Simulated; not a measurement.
# Angle-resolved view of monolayer BiTeBr, part 2 of 4

Aim: the bands that angle-resolved photoemission would see on monolayer BiTeBr, and the vacuum level. Spin–orbit coupling is left out of the bands unless a step names it.

DFT, LDA, plane-wave PAW, default files, scalar-relativistic.

So far, gap on the k-mesh (eV): step 2 (the crystal that the slab is cut from) 1.15.

### Step 3. Relaxing the atoms

System of this step: BiTeBr. The cell holds 3 atoms: 1 Te, 1 Bi and 1 Br. Its edges and angles: a = 4.310 Å, b = 4.310 Å, c = 18.595 Å, α = 90.0°, β = 90.0°, γ = 120.0°. It derives from BiTeBr. How the cell was made: sheets cut from a layered crystal; 1 sheet. Regions: L1, 1 atom (1 Te); L2, 1 atom (1 Bi); L3, 1 atom (1 Br). Vacuum lies along c.

Levels and vacuum steps follow bond lengths, so the atoms are relaxed first. A dipole correction cancels the field between unlike faces. A dispersion term is on. Its parameters are those fitted for PBE, a rough choice beside LDA, which binds strongly by itself.

input.yaml reads:

```yaml
crystal:
  lattice:
    - [4.309625151, 0.0, 0.0]
    - [-2.154812575, 3.732244861, 0.0]
    - [0.0, 0.0, 18.5945854769]
  atoms:
    - { symbol: Te, position: [0.333333333, 0.666666667, 0.596656779] }
    - { symbol: Bi, position: [0.0, 0.0, 0.503376293] }
    - { symbol: Br, position: [0.666666667, 0.333333333, 0.403343221] }
kpoints:
  mp_grid: { grid: [6, 6, 1] }
scf:
  occupations: { method: fermi_dirac, width: 0.02 }
  n_extra_bands: 8
hamiltonian:
  xc: lda
  pseudopotentials: { kind: paw }
  dispersion: d3bj
output:
  forces: true
  write_potential: true
  volumetric_format: []
efield:
  axis: 3
  dipole_correction: true
relax:
  f_tol: 0.03
  max_steps: 45
  cell: { fix: [c, alpha, beta] }
```

Started as:

```console
$ dft run input.yaml --threads 2 --pin off --max-ram 4096MiB --backend cpu --events-out ev --progress --plain --runs-dir out
```

Numbers of over 12 decimals in the logs are rounded to 6 here.

The program printed:

```text
Warning: the engine holds no damping parameters fitted to this dispersion correction and functional, so the run takes those fitted to pbe (hamiltonian.dispersion, under Limitations)
[...]
Crystal: 3 atoms, lattice volume = 299.086 Å³
Basis set: ecut = 420 eV, 5817 PW (Γ)
Bands: 27, of which v1, the nominal top of the filled ones, is band 19 counted from 1 (18 counted from 0)
Symmetry: 6 space group operations
[...]
k-points: 7 of 36 (time reversal used)
[...]
SCF iter   1: F=—  HF=-21608.763767 eV  |F-HF|=—  |Δ(HF+E_count)|=         —  Δρ=2.61e-3  dr2=7.66e-2  ethr=1.77e-3  p=0.118 e·Å  D=7.16e-2 V/Å  ΔV_dip=-1.33 eV  dr2_dipole=2.75e-2  V_vac-E_F(+/−)=5.03/6.36 eV  ⟨swp⟩=10.1  Hψ=1206  notcnv=0  defer=1
efield: sawtooth ramp at fractional position 0.9500 (placed from the atoms, in the widest stretch of the axis that holds none; the zero of the levels goes with the place), width 0.1000; the density the first Hamiltonian is built on has a dipole p = 0.118 e·Å; the dipole correction subtracts the counter field D = 7.16e-2 V/Å, which shifts the + side's vacuum level by -1.33 eV against the − side's; the planar-averaged density in the ramp window peaks in size at 2.7e-5 e/Å³
[...]
SCF iter   2: F=—  HF=-21608.797108 eV  |F-HF|=—  |Δ(HF+E_count)|=   3.33e-2  Δρ=3.80e-3  dr2=3.89e-1  ethr=2.02e-4  p=0.029 e·Å  D=1.73e-2 V/Å  ΔV_dip=-0.32 eV  dr2_dipole=1.23e-1  V_vac-E_F(+/−)=5.47/5.79 eV  ⟨swp⟩=3.7  Hψ=387  notcnv=0  defer=21  recentre
[...]
SCF iter   9: F=-21608.752828 eV  HF=-21608.752828 eV  |F-HF|=7.57e-9  |Δ(HF+E_count)|=   3.37e-8  Δρ=1.23e-6  dr2=1.05e-8  ethr=2.63e-10  p=0.080 e·Å  D=4.83e-2 V/Å  ΔV_dip=-0.90 eV  dr2_dipole=9.84e-10  V_vac-E_F(+/−)=5.19/6.09 eV  ⟨swp⟩=10.0  Hψ=1182  notcnv=0
SCF 1 converged in 9 iterations: F = -21608.752828 eV  dr2 = 1.05e-8
[...]
relax step   1: F+E_penalty+E_count = -21608.75282778 eV  Δ(F+E_penalty+E_count) = +0.000e0 eV  max|allowed force component| = 5.610e-1 eV/Å  Δτ_max = 0.0000 Å  P = -1.171 GPa  Ω = 299.086 Å³  fix = [c, alpha, beta]  reactions: c -0.890 GPa  (9 SCF iters, dr2 threshold 1.00e-7 eV, accepted)
Crystal: 3 atoms, lattice volume = 285.438 Å³
Basis set: ecut = 420 eV, 5517 PW (Γ)
[...]
iter 1 solved again at ethr=1.37e-4 eV; its pass at ethr=3.10e-3 eV (dr2=5.22e-2 eV) is discarded
SCF iter   1: F=—  HF=-21608.844244 eV  |F-HF|=—  |Δ(HF+E_count)|=         —  Δρ=1.79e-3  dr2=5.21e-2  ethr=1.37e-4  p=0.076 e·Å  D=4.83e-2 V/Å  ΔV_dip=-0.90 eV  dr2_dipole=1.34e-2  V_vac-E_F(+/−)=5.15/6.04 eV  ⟨swp⟩=2.3  Hψ=1217  notcnv=0
efield: sawtooth ramp at fractional position 0.9500 (handed on by an earlier solve), width 0.1000; the density the first Hamiltonian is built on has a dipole p = 0.076 e·Å; the dipole correction subtracts the counter field D = 4.83e-2 V/Å, which shifts the + side's vacuum level by -0.90 eV against the − side's; the planar-averaged density in the ramp window peaks in size at 6.3e-7 e/Å³
[...]
SCF iter   2: F=—  HF=-21608.855685 eV  |F-HF|=—  |Δ(HF+E_count)|=   1.14e-2  Δρ=2.59e-3  dr2=1.73e-1  ethr=1.37e-4  p=0.015 e·Å  D=9.77e-3 V/Å  ΔV_dip=-0.18 eV  dr2_dipole=5.43e-2  V_vac-E_F(+/−)=5.37/5.55 eV  ⟨swp⟩=4.0  Hψ=417  notcnv=0  defer=5  recentre
[...]
SCF iter   8: F=-21608.834489 eV  HF=-21608.834489 eV  |F-HF|=4.29e-9  |Δ(HF+E_count)|=   6.48e-8  Δρ=2.18e-6  dr2=1.59e-8  ethr=7.89e-10  p=0.052 e·Å  D=3.33e-2 V/Å  ΔV_dip=-0.62 eV  dr2_dipole=5.46e-10  V_vac-E_F(+/−)=5.17/5.79 eV  ⟨swp⟩=11.0  Hψ=1345  notcnv=0
SCF 2 converged in 8 iterations: F = -21608.834489 eV  dr2 = 1.59e-8
relax step   2: F+E_penalty+E_count = -21608.83448886 eV  Δ(F+E_penalty+E_count) = -8.166e-2 eV  max|allowed force component| = 4.730e-1 eV/Å  Δτ_max = 0.1004 Å  P = +0.244 GPa  Ω = 285.438 Å³  energy of the carried Pulay correction = +8.602e-4 eV  fix = [c, alpha, beta]  reactions: c +0.608 GPa  (8 SCF iters, dr2 threshold 3.00e-7 eV, accepted)
Crystal: 3 atoms, lattice volume = 278.345 Å³
Basis set: ecut = 420 eV, 5349 PW (Γ)
[...]
SCF iter   7: F=-21608.860524 eV  HF=-21608.860524 eV  |F-HF|=8.83e-8  |Δ(HF+E_count)|=   2.53e-8  Δρ=4.64e-6  dr2=1.18e-7  ethr=7.89e-10  p=0.053 e·Å  D=3.42e-2 V/Å  ΔV_dip=-0.64 eV  dr2_dipole=1.13e-8  V_vac-E_F(+/−)=4.99/5.63 eV  ⟨swp⟩=9.6  Hψ=1422  notcnv=0
SCF 3 converged in 7 iterations: F = -21608.860524 eV  dr2 = 1.18e-7
relax step   3: F+E_penalty+E_count = -21608.86052425 eV  Δ(F+E_penalty+E_count) = -2.604e-2 eV  max|allowed force component| = 1.589e-1 eV/Å  Δτ_max = 0.0817 Å  P = -0.058 GPa  Ω = 278.345 Å³  energy of the carried Pulay correction = +1.323e-3 eV  fix = [c, alpha, beta]  reactions: c -0.021 GPa  (7 SCF iters, dr2 threshold 3.00e-7 eV, accepted)
[...]
relax step   4: F+E_penalty+E_count = -21608.86218330 eV  Δ(F+E_penalty+E_count) = -1.659e-3 eV  max|allowed force component| = 1.993e-2 eV/Å  Δτ_max = 0.0130 Å  P = -0.023 GPa  Ω = 276.883 Å³  energy of the carried Pulay correction = +1.420e-3 eV  fix = [c, alpha, beta]  reactions: c -0.017 GPa  (5 SCF iters, dr2 threshold 3.00e-7 eV, accepted)
[...]
SCF iter   1: F=—  HF=-21608.860952 eV  |F-HF|=—  |Δ(HF+E_count)|=         —  Δρ=5.37e-5  dr2=1.59e-6  ethr=3.14e-6  p=0.057 e·Å  D=3.73e-2 V/Å  ΔV_dip=-0.69 eV  dr2_dipole=1.79e-8  V_vac-E_F(+/−)=4.95/5.64 eV  ⟨swp⟩=3.3  Hψ=1650  notcnv=0
[...]
eigensolver tolerance schedule: the retry pair's looser diagonalisation over-reported the residual by 750.68 of it (diagonalisation noise at 3.19 of the residual, at the tolerance the schedule requests for it); recorded, not acted on — ethr = c·dr2/N_el stays at c = 1.0e-1
[...]
SCF iter   2: F=—  HF=-21608.860793 eV  |F-HF|=—  |Δ(HF+E_count)|=   1.59e-4  Δρ=2.57e-5  dr2=5.13e-7  ethr=4.18e-9  p=0.057 e·Å  D=3.72e-2 V/Å  ΔV_dip=-0.69 eV  dr2_dipole=3.93e-8  V_vac-E_F(+/−)=4.95/5.64 eV  ⟨swp⟩=3.7  Hψ=382  notcnv=0
[...]
SCF iter   7: F=-21608.860793 eV  HF=-21608.860793 eV  |F-HF|=0.00e0  |Δ(HF+E_count)|=  7.28e-12  Δρ=8.74e-8  dr2=2.46e-11  ethr=1.00e-12  p=0.057 e·Å  D=3.73e-2 V/Å  ΔV_dip=-0.69 eV  dr2_dipole=4.77e-13  V_vac-E_F(+/−)=4.95/5.64 eV  ⟨swp⟩=6.7  Hψ=1062  notcnv=0
SCF 5 converged in 7 iterations: F = -21608.860793 eV  dr2 = 2.46e-11
relax step   5: F+E_penalty+E_count = -21608.86079343 eV  Δ(F+E_penalty+E_count) = +1.390e-3 eV  max|allowed force component| = 2.006e-2 eV/Å  Δτ_max = 0.0000 Å  P = -0.024 GPa  Ω = 276.883 Å³  fix = [c, alpha, beta]  reactions: c -0.017 GPa  stress off target by 2.74e-2 GPa on what of the cell is left free  SCF on the basis re-selected at this cell (its energy is not comparable with the rows above)  (7 SCF iters)
basis re-selected at this cell: Δ(F+E_penalty+E_count) = +1.390e-3 eV, ΔP = -0.001 GPa vs the last step (what re-selecting the basis moved, of the pressure what is left beyond the Pulay correction that the steps carried, after the strain that the cell walked since its last selection, with what the two solves' SCF thresholds leave and, on support functions, any second-order correction that the steps lacked; it is no m [...]
WARN: The output density's exchange-correlation potential varies sharply where the density is thin. Do not read a vacuum level from v_tot or v_xc, or from such a field of the output density. On a cell that repeats whose density bears no net charge and no dipole along the vacuum's axis use v_es (v_loc + v_h of the components); under efield.dipole_correction with no amplitude use v_es + v_field, which holds any externa [...]
SCF converged after 7 iterations
Free energy (F): -21608.860793 eV
[...]
Internal energy: -21608.860793 eV  (E = F + TS)
E sigma→0 (E₀):  -21608.860793 eV
Fermi energy:    -0.809104 eV
Dipole field:    D = 0.037251 V/Å  (p = 0.057000 e·Å, saw-weighted, corrected)
Work function:   Φ+ = 4.9495 eV   Φ− = 5.6422 eV
Levels:          The Fermi level and band energies are counted from a zero that moves with the ramp; work functions are not
[...]
--- Forces (eV/Å), atoms counted from 1 ---
  atom   1  Te     0.00000000     0.00000000    -0.01632980
  atom   2  Bi    -0.00000000     0.00000000     0.01955952
  atom   3  Br    -0.00000000    -0.00000000    -0.00471966
  max |Σ_I F_I| component: 1.49e-3 eV/Å
--- Stress (GPa, compression-positive) ---
       -0.027383      -0.000000       0.000000
       -0.000000      -0.027383       0.000000
        0.000000       0.000000      -0.016963
  P = ⅓ Tr σ = -0.0239 GPa (-0.239 kbar)
--- Band table (eV; the first three rows and the last of 7) ---
  k-point 0: bands = [... 15 lower, -3.3507, -2.1689, -1.7851, -1.7851, 0.0559, 1.0297, 1.0297, 3.6069, ... 4 higher]
  k-point 1: bands = [... 15 lower, -3.6235, -2.9479, -2.0325, -1.7113, 0.5181, 1.4313, 1.5781, 3.9182, ... 4 higher]
  k-point 2: bands = [... 15 lower, -4.0991, -3.0477, -2.3719, -2.3521, 0.7670, 1.8434, 1.9990, 3.7592, ... 4 higher]
  k-point 6: bands = [... 15 lower, -5.1351, -3.2381, -2.8661, -2.2393, 1.1846, 2.1063, 2.4603, 5.6051, ... 4 higher]
--- Relaxed structure (4 steps of the walk, 4 accepted, 1 SCFs on fresh bases) ---
  F+E_penalty+E_count = -21608.86079343 eV   max|allowed force component| = 2.006e-2 eV/Å   (the final SCF, on the basis selected at the relaxed cell)
  cell:  # Å, volume = 276.8831 Å³
    - [4.146576, -2.777535749481222e-10, 0]
    - [-2.073288, 3.591040, 0]
    - [0, 0, 18.5945854769]
  atoms:
    - { symbol: Te, position: [0.333333, 0.666667, 0.596982] }
    - { symbol: Bi, position: [-7.39670070579843e-19, -2.4655669021235143e-19, 0.501832] }
    - { symbol: Br, position: [0.666667, 0.333333, 0.404562] }
```

Elapsed: 13 s, on 2 threads of Intel Xeon Platinum 8259CL at 2.50GHz (Skylake/Cascade Lake), shared host; peak memory 0.54 GiB.

Step by step:

```
step  energy less that of the first step (eV)  largest force component (eV/Å)  pressure (GPa)  volume (Å³)
   1                                   0.0000                          0.5610           -1.17       299.09
   2                                  -0.0817                          0.4730            0.24       285.44
   3                                  -0.1077                          0.1589           -0.06       278.34
   4                                  -0.1094                          0.0199           -0.02       276.88
  5*                                  -0.1080                          0.0201           -0.02       276.88
```

Relaxation steps marked * repeat the geometry before them on a plane-wave basis chosen anew for their cell, so energy and pressure can jump there.

Forces are held to the 6 operations that the run works with; a distortion that breaks them can't arise in this run.

```
cell as run  before  after  change
      a (Å)   4.310  4.147  -3.8 %
      b (Å)   4.310  4.147  -3.8 %
```

The atoms that moved most (Å, along periodic axes as changes of fractional coordinates times the final cell, across vacuum about the mean position):

```
atom     dx     dy      dz  length
 Bi2  0.000  0.000  -0.029   0.029
 Br3  0.000  0.000   0.023   0.023
 Te1  0.000  0.000   0.006   0.006
```

Final coordinates:

```cif
data_structure
_symmetry_space_group_name_H-M 'P 1'
_symmetry_Int_Tables_number 1
_cell_length_a 4.1466
_cell_length_b 4.1466
_cell_length_c 18.5946
_cell_angle_alpha 90.000
_cell_angle_beta 90.000
_cell_angle_gamma 120.000
_cell_volume 276.88
loop_
_atom_site_label
_atom_site_type_symbol
_atom_site_fract_x
_atom_site_fract_y
_atom_site_fract_z
_atom_site_occupancy
Te1 Te 0.33333 0.66667 0.59698 1
Bi2 Bi 0.00000 0.00000 0.50183 1
Br3 Br 0.66667 0.33333 0.40456 1
```

This step gave:

* free energy: -21608.8608 eV
* Fermi energy: -0.8091 eV
* pressure: -0.02391 GPa
* gap on the k-mesh: 1.767 eV
* ionisation potential, upper face: 5.852 eV
* upper vacuum level less the lowest empty level (Kohn–Sham affinity): 4.085 eV
* ionisation potential, lower face: 6.544 eV

The relaxation ends with a largest force component of 0.020 eV/Å.

### Step 4. Bands by layer

The main run: bands along the zone's path, the projected DOS and the planar potential.

input.yaml reads:

```yaml
crystal:
  lattice:
    - [4.1465760131, -3.0e-10, 0.0]
    - [-2.0732880063, 3.5910401662, 0.0]
    - [0.0, 0.0, 18.5945854769]
  atoms:
    - { symbol: Te, position: [0.3333333333, 0.6666666667, 0.596982076] }
    - { symbol: Bi, position: [0.0, 0.0, 0.5018321738] }
    - { symbol: Br, position: [0.6666666667, 0.3333333333, 0.4045620432] }
kpoints:
  mp_grid: { grid: [6, 6, 1] }
scf:
  occupations: { method: fermi_dirac, width: 0.02 }
  n_extra_bands: 8
hamiltonian:
  xc: lda
  pseudopotentials: { kind: paw }
output:
  forces: true
  write_potential: true
  volumetric_format: []
  efg: { contact_densities: true }
  dos:
    projected: true
    de: 0.05
    e_range: [-30, 12]
    method: { smearing: { sigma: 0.12, scheme: gaussian } }
  eigenstates:
    kpoints:
      - [0.33333333, 0.33333333, 0.0]
      - [0.31666667, 0.31666667, 0.0]
      - [0.3, 0.3, 0.0]
      - [0.28333333, 0.28333333, 0.0]
      - [0.26666667, 0.26666667, 0.0]
      - [0.25, 0.25, 0.0]
      # [... 40 more points ...]
      - [0.36666667, 0.26666667, 0.0]
      - [0.35, 0.3, 0.0]
    e_range: [-8.0, 6.0]
    unfold:
      supercell_matrix: [[1, 0, 0], [0, 1, 0], [0, 0, 1]]
      layers:
        axis: 3
        edges: [0.188227, 0.428351, 0.45336, 0.54664, 0.571649, 0.811773]
efield:
  axis: 3
  dipole_correction: true
```

The program printed:

```text
[...]
Crystal: 3 atoms, lattice volume = 276.883 Å³
Basis set: ecut = 420 eV, 5325 PW (Γ)
Bands: 27, of which v1, the nominal top of the filled ones, is band 19 counted from 1 (18 counted from 0)
Symmetry: 6 space group operations
[...]
k-points: 7 of 36 (time reversal used)
[...]
SCF iter   1: F=—  HF=-21608.072723 eV  |F-HF|=—  |Δ(HF+E_count)|=         —  Δρ=2.89e-3  dr2=1.30e-1  ethr=1.77e-3  p=0.109 e·Å  D=7.09e-2 V/Å  ΔV_dip=-1.32 eV  dr2_dipole=5.27e-2  V_vac-E_F(+/−)=4.70/6.02 eV  ⟨swp⟩=9.0  Hψ=1162  notcnv=0
[...]
SCF iter   8: F=-21608.057136 eV  HF=-21608.057136 eV  |F-HF|=1.57e-8  |Δ(HF+E_count)|=   1.05e-8  Δρ=1.86e-6  dr2=2.65e-8  ethr=2.63e-10  p=0.057 e·Å  D=3.73e-2 V/Å  ΔV_dip=-0.69 eV  dr2_dipole=1.57e-9  V_vac-E_F(+/−)=4.95/5.64 eV  ⟨swp⟩=19.0  Hψ=1842  notcnv=0
SCF 1 converged in 8 iterations: F = -21608.057136 eV  dr2 = 2.65e-8
[...]
NSCF: frozen V_eff on 48 k-points
efield: sawtooth ramp at fractional position 0.9508 (kept from the solve that this one continues, or follows in the run), width 0.1000; the density the first Hamiltonian is built on has a dipole p = 0.057 e·Å; the dipole correction subtracts the counter field D = 3.73e-2 V/Å, which shifts the + side's vacuum level by -0.69 eV against the − side's; the planar-averaged density in the ramp window peaks in size at 2.9e-6 e/Å³
[...]
SCF converged after 8 iterations
Free energy (F): -21608.057136 eV
[...]
Internal energy: -21608.057136 eV  (E = F + TS)
E sigma→0 (E₀):  -21608.057136 eV
Fermi energy:    -0.808394 eV
Dipole field:    D = 0.037214 V/Å  (p = 0.056944 e·Å, saw-weighted, corrected)
Work function:   Φ+ = 4.9498 eV   Φ− = 5.6418 eV
[...]
--- Forces (eV/Å), atoms counted from 1 ---
  atom   1  Te    -0.00000000     0.00000000     0.07045220
  atom   2  Bi    -0.00000000     0.00000000     0.01407350
  atom   3  Br     0.00000000    -0.00000000    -0.08601494
  max |Σ_I F_I| component: 1.49e-3 eV/Å
[...]
atom   1  Te V_zz =    -0.966710   η = 0.0000   by run symmetry: allowed
            electrostatic potential = -8637.283223 V   contact ρ = 1462972.747080 e/Å³
  atom   2  Bi V_zz =    +2.570044   η = 0.0000   by run symmetry: allowed
            electrostatic potential = -17817.393308 V   contact ρ = 17837850.707558 e/Å³
  atom   3  Br V_zz =    +3.123255   η = 0.0000   by run symmetry: allowed
            electrostatic potential = -4900.438070 V   contact ρ = 291871.068137 e/Å³
--- Band table (eV; the first three rows and the last of 7) ---
  k-point 0: bands = [... 15 lower, -3.3500, -2.1682, -1.7844, -1.7844, 0.0566, 1.0304, 1.0304, 3.6072, ... 4 higher]
  k-point 1: bands = [... 15 lower, -3.6228, -2.9473, -2.0318, -1.7106, 0.5188, 1.4321, 1.5789, 3.9186, ... 4 higher]
  k-point 2: bands = [... 15 lower, -4.0984, -3.0470, -2.3712, -2.3514, 0.7677, 1.8441, 1.9997, 3.7599, ... 4 higher]
  k-point 6: bands = [... 15 lower, -5.1344, -3.2375, -2.8654, -2.2387, 1.1853, 2.1070, 2.4610, 5.6058, ... 4 higher]
```

Wall time 18 s (2 threads); peak memory 0.64 GiB; 34 s of CPU time.

This step gave:

| Property | Result |
| --- | --- |
| free energy | -21608.0571 eV |
| Fermi energy | -0.8084 eV |
| share of occupied states in no projected shell | 0.004 of the occupied states in the window |
| ionisation potential, upper face | 5.799 eV |
| upper vacuum level less the lowest empty level (Kohn–Sham affinity) | 4.084 eV |
| ionisation potential, lower face | 6.492 eV |
| gap on the path | 1.715 eV |

A(k,E), total over k along the path and E. Zero: valence-band maximum.

Values in eV⁻¹, 12 rows by 16 columns, each cell a mean:
```
1.91 1.89 1.53 1.07 0.84 0.14 0.09 0.09 0.35 1.39 1.82 1.82 1.79 1.36 1.81 1.90
1.06 1.11 1.53 1.94 2.05 2.12 1.89 1.94 1.84 0.83 0.73 1.05 1.16 1.68 1.20 1.06
0.07 0.07 0.08 0.10 0.24 0.91 1.10 1.09 0.96 0.90 0.57 0.25 0.19 0.08 0.06 0.07
0.04 0.04 0.05 0.06 0.08 0.10 0.16 0.12 0.09 0.07 0.05 0.05 0.05 0.04 0.04 0.04
0.16 0.37 0.87 0.99 1.09 1.75 1.98 1.92 1.62 0.95 0.20 0.11 0.10 0.11 0.16 0.15
1.85 1.61 1.20 1.44 1.78 1.36 1.14 1.21 1.20 1.45 2.18 2.14 2.11 2.02 1.76 1.84
1.19 1.15 1.15 1.34 1.44 2.47 2.92 2.77 2.22 1.64 0.96 1.00 1.03 1.05 1.23 1.22
0.26 0.93 1.11 1.60 1.87 0.66 0.19 0.32 1.16 1.61 1.88 1.92 1.97 1.84 0.95 0.25
2.75 2.08 1.91 0.92 0.10 0.04 0.04 0.04 0.07 0.60 0.99 0.53 0.26 0.48 1.84 2.76
0.14 0.12 0.08 0.04 0.03 0.02 0.02 0.02 0.02 0.03 0.10 0.60 0.92 0.83 0.39 0.15
0.03 0.03 0.02 0.02 0.01 0.01 0.01 0.01 0.01 0.02 0.02 0.03 0.03 0.03 0.03 0.03
0.01 0.01 0.01 0.01 0.01 0.01 0.01 0.01 0.01 0.01 0.01 0.01 0.01 0.01 0.01 0.01
```
Columns: k along the path (Å⁻¹) from 0 to 2.39; rows upwards: E (eV) from -6.80 to 4.27.

A(k,E), top over k along the path and E. Zero: valence-band maximum.

Values in eV⁻¹, 12 rows by 16 columns, each cell a mean:
```
0.59 0.59 0.48 0.33 0.25 0.04 0.03 0.03 0.10 0.44 0.61 0.63 0.63 0.48 0.58 0.59
0.36 0.37 0.48 0.58 0.57 0.57 0.50 0.52 0.53 0.25 0.21 0.31 0.35 0.53 0.40 0.36
0.02 0.02 0.02 0.03 0.07 0.24 0.26 0.27 0.24 0.23 0.15 0.07 0.05 0.03 0.02 0.02
0.01 0.01 0.02 0.02 0.03 0.03 0.05 0.04 0.03 0.02 0.02 0.02 0.01 0.01 0.01 0.01
0.06 0.14 0.34 0.39 0.43 0.75 0.95 0.87 0.67 0.38 0.08 0.04 0.03 0.04 0.06 0.06
0.68 0.58 0.41 0.53 0.71 0.55 0.43 0.48 0.50 0.60 0.87 0.82 0.79 0.74 0.64 0.68
0.41 0.42 0.42 0.35 0.24 0.23 0.17 0.19 0.30 0.34 0.27 0.32 0.36 0.36 0.43 0.42
0.05 0.16 0.17 0.22 0.22 0.05 0.02 0.03 0.11 0.21 0.24 0.26 0.27 0.29 0.18 0.05
0.51 0.38 0.33 0.15 0.01 0.01 0.01 0.01 0.01 0.10 0.19 0.11 0.05 0.09 0.32 0.51
0.03 0.02 0.01 0.01 0.00 0.00 0.00 0.00 0.00 0.01 0.02 0.13 0.20 0.17 0.08 0.03
0.01 0.01 0.00 0.00 0.00 0.00 0.00 0.00 0.00 0.00 0.00 0.01 0.01 0.01 0.01 0.01
0.00 0.00 0.00 0.00 0.00 0.00 0.00 0.00 0.00 0.00 0.00 0.00 0.00 0.00 0.00 0.00
```
Columns: k along the path (Å⁻¹) from 0 to 2.39; rows upwards: E (eV) from -6.80 to 4.27.

A(k,E), middle over k along the path and E. Zero: valence-band maximum.

Ten even steps from '0' (0.00 eV⁻¹) to '9' (1.33 eV⁻¹), each cell a mean:
```
543333210000000000111100011345
344442234200000047899999966543
445568863464446973100011266544
111111248989896322333333200011
000000000023233332100000000000
000000000000210000000000000000
000000000000000000000000000000
000000000000000000000000000000
000012222345655332000000000000
111110012223332123443111122211
222222332220002211112344422222
221111110112332122211111111222
000001222453334443210000000000
000121125300000232345444420000
122114650000000013101223356320
776774100000000000231000001467
222100000000000000002333333332
000000000000000000000000000000
000000000000000000000000000000
000000000000000000000000000000
000000000000000000000000000000
000000000000000000000000000000
```
Columns: k along the path (Å⁻¹) from 0 to 2.39; rows upwards: E (eV) from -6.80 to 4.27.

(Part 2 of 4 ends here.)

[Logs are printed without paths, hosts, clocks, repeated set-up lines and the standing remarks that a program may print on its own settings, such as how far it seeks lower states.]

[Hosts, paths, dates, database ids (printed as entryN), source tags and the programs' standing remarks are cut or masked in the printed files.]

[Maps of the electrostatic potential energy from the program leave out the sawtooth potential of an applied field or a dipole correction, so their vacuum need not be flat; work functions include it.]
